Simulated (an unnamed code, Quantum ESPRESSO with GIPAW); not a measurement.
# From a field gradient to a quadrupolar line: 17O in K4Br2O

A plane-wave PAW calculation (PBE, the unnamed code) gives this electric field gradient, in 10²¹ V/m² and Cartesian axes, at one O site of K4Br2O (atom 7; bound to K6; site symmetry 4/mmm):

```
     -0.5401        0.0000        0.0000
      0.0000       -0.5401        0.0000
      0.0000        0.0000        1.0803
```

17O has spin 5/2, Q = -0.02558 barn and |γ|/2π = 5.7742 MHz/T. The cell is the I4/mmm form of a database entry, static and at 0 K. 

**Task.** Find C_Q, η_Q and ν_Q, and the shift and width of the central transition under fast MAS at 9.4 T and 14.1 T.

1. The tensor is symmetric and traceless. Its eigenvalues, ordered by size, are V_xx = -0.5401, V_yy = -0.5401 and V_zz = 1.0803.

2. η_Q = (V_xx − V_yy)/V_zz = 0.000.

3. C_Q = eQV_zz/h. One unit of 10²¹ V/m² with one barn gives 24.18 MHz, so C_Q = 24.18 × −0.02558 × 1.0803 = -0.668 MHz. A spectrum shows its size, not its sign.

4. ν_Q = 3C_Q/[2I(2I−1)] = 0.100 MHz in size, and P_Q = |C_Q|√(1 + η²/3) = 0.668 MHz.

5. The resonances lie at ν0 = 54.28 and 81.42 MHz, so ν_Q/ν0 is 0.002 at most and second order holds. The centre of gravity moves by δ_Q = −(3/40)(P_Q/ν0)² F × 10⁶ ppm, with F = [I(I+1) − 3/4]/[I²(2I−1)²] = 0.08: -0.909 ppm at 9.4 T and -0.404 ppm at 14.1 T.

6. Summing the second-order term over orientations gives a full width of 1.95 ppm (0.11 kHz) and 0.866 ppm (0.070 kHz). In ppm both fall as 1/B²: (9.4/14.1)² = 0.444. The spinning rate must pass the static width for this shape to show cleanly.

The run (unnamed code, SCF and fields at the nuclei, PBE, K4Br2O, 7 atoms, k-mesh 5×5×5, cutoff 420 eV) took 2.6 s on 4 threads of Arm Neoverse V2, shared host.

[Banner, clock, file and message-heading lines were taken out of the pw.x and gipaw.x logs.]

[Logs are printed without paths, hosts, clocks, repeated set-up lines and the standing remarks that a program may print on its own settings, such as how far it seeks lower states.]

[Hosts, paths, dates, database ids (printed as entryN), source tags and the programs' standing remarks are cut or masked in the printed files.]

[This study's Quantum ESPRESSO runs used a patched development version (8.0dev).]
